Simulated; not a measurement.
# CaS (Oldhamite): B_T against temperature, fitted and tested on a withheld row

The database entry behind the starting cell differs from later determinations by our own check (0.1 to 0.3 % short, probably kX units), so it need not match the best structure at ambient conditions.

System: CaS (Oldhamite), 1 Ca and 1 S in the cell, space group Fm-3m. Cell as run: a = 3.934, b = 3.934, c = 3.934 Å, angles 60.0, 60.0, 60.0°, 2 atoms. From the study “Quasi-harmonic thermodynamics of CaS (Oldhamite, Fm-3m)”.

Method: DFT LDA, scalar-relativistic, plane waves, PAW. Settings shared by all rows: cutoff 487.2 eV, 8×8×8 k-mesh, fixed occupations, menu sort level, 2×2×2 q-mesh. The program's warnings: thermal expansion settings.

Quasi-harmonic; a, b, c are the run's own cell vectors.

Computed values, one withheld:

```
temperature (K)  B_T (GPa)
              0      66.39
             50      66.36
            100      66.02
            150      65.49
            200      64.88
            250      64.25
         298.15      63.62
            300      63.59
            350      62.93
            400          ?
            450      61.57
            500      60.88
            550      60.18
            600      59.47
            650      58.76
            700      58.03
            750      57.30
            800      56.56
```

Q: Fit the rows given and predict the B_T at temperature = 400 K.

**Law.** Once most modes are excited, both the growth of the volume and the vibrations' own part of the curvature go almost in proportion to T, so B_T is close to a straight line. Only rows from 300 K up are used. In symbols, B_T = c0 + c1 τ, τ = T/100 K, with B_T in GPa.

**Fit.** Least squares on 10 rows: the means are 5.65 for τ and 59.927 for the value; the sums about the means are Sxx = 25.025 and Sxy = -35.1955. So c1 = Sxy/Sxx = -1.4064 and c0 = 59.927 − c1 × 5.65 = 67.8732.

```
temperature (K)    τ  computed     fit  computed − fit
            300    3     63.59  63.654          -0.064
            350  3.5     62.93  62.951          -0.021
            450  4.5     61.57  61.544           0.026
            500    5     60.88  60.841           0.039
            550  5.5     60.18  60.138           0.042
            600    6     59.47  59.435           0.035
            650  6.5     58.76  58.732           0.028
            700    7     58.03  58.028           0.002
            750  7.5     57.30  57.325          -0.025
            800    8     56.56  56.622          -0.062
```

The modulus falls by 1.41 GPa for each 100 K, 2.2 % of its value at 300 K.

**Prediction.** At temperature = 400 K, τ = 4, so the law predicts 62.248 GPa. The computed value is 62.26 GPa, 0.012 above the prediction (under 0.1 % of it). The row lies between fitted rows, so this is an interpolation. The miss is smaller than the rms residual of the fit, 0.039.

Cost of the run (DFPT phonons and thermal expansion, LDA, CaS, 2 atoms, k-mesh 8×8×8, cutoff 487.2 eV, q-mesh 2×2×2): 2 min of wall time on 4 threads of Arm Neoverse N1, shared host.

[Logs are printed without paths, hosts, clocks, repeated set-up lines and the standing remarks that a program may print on its own settings, such as how far it seeks lower states.]

[Hosts, paths, dates, database ids (printed as entryN), source tags and the programs' standing remarks are cut or masked in the printed files.]

[A step with changed settings may run another functional than the one named; its input shows which.]

[Pressures of single members of a volume series are the stress at the run's cutoff; with an incomplete basis they can lie off −dE/dV of the same runs, and they are not shown converged.]
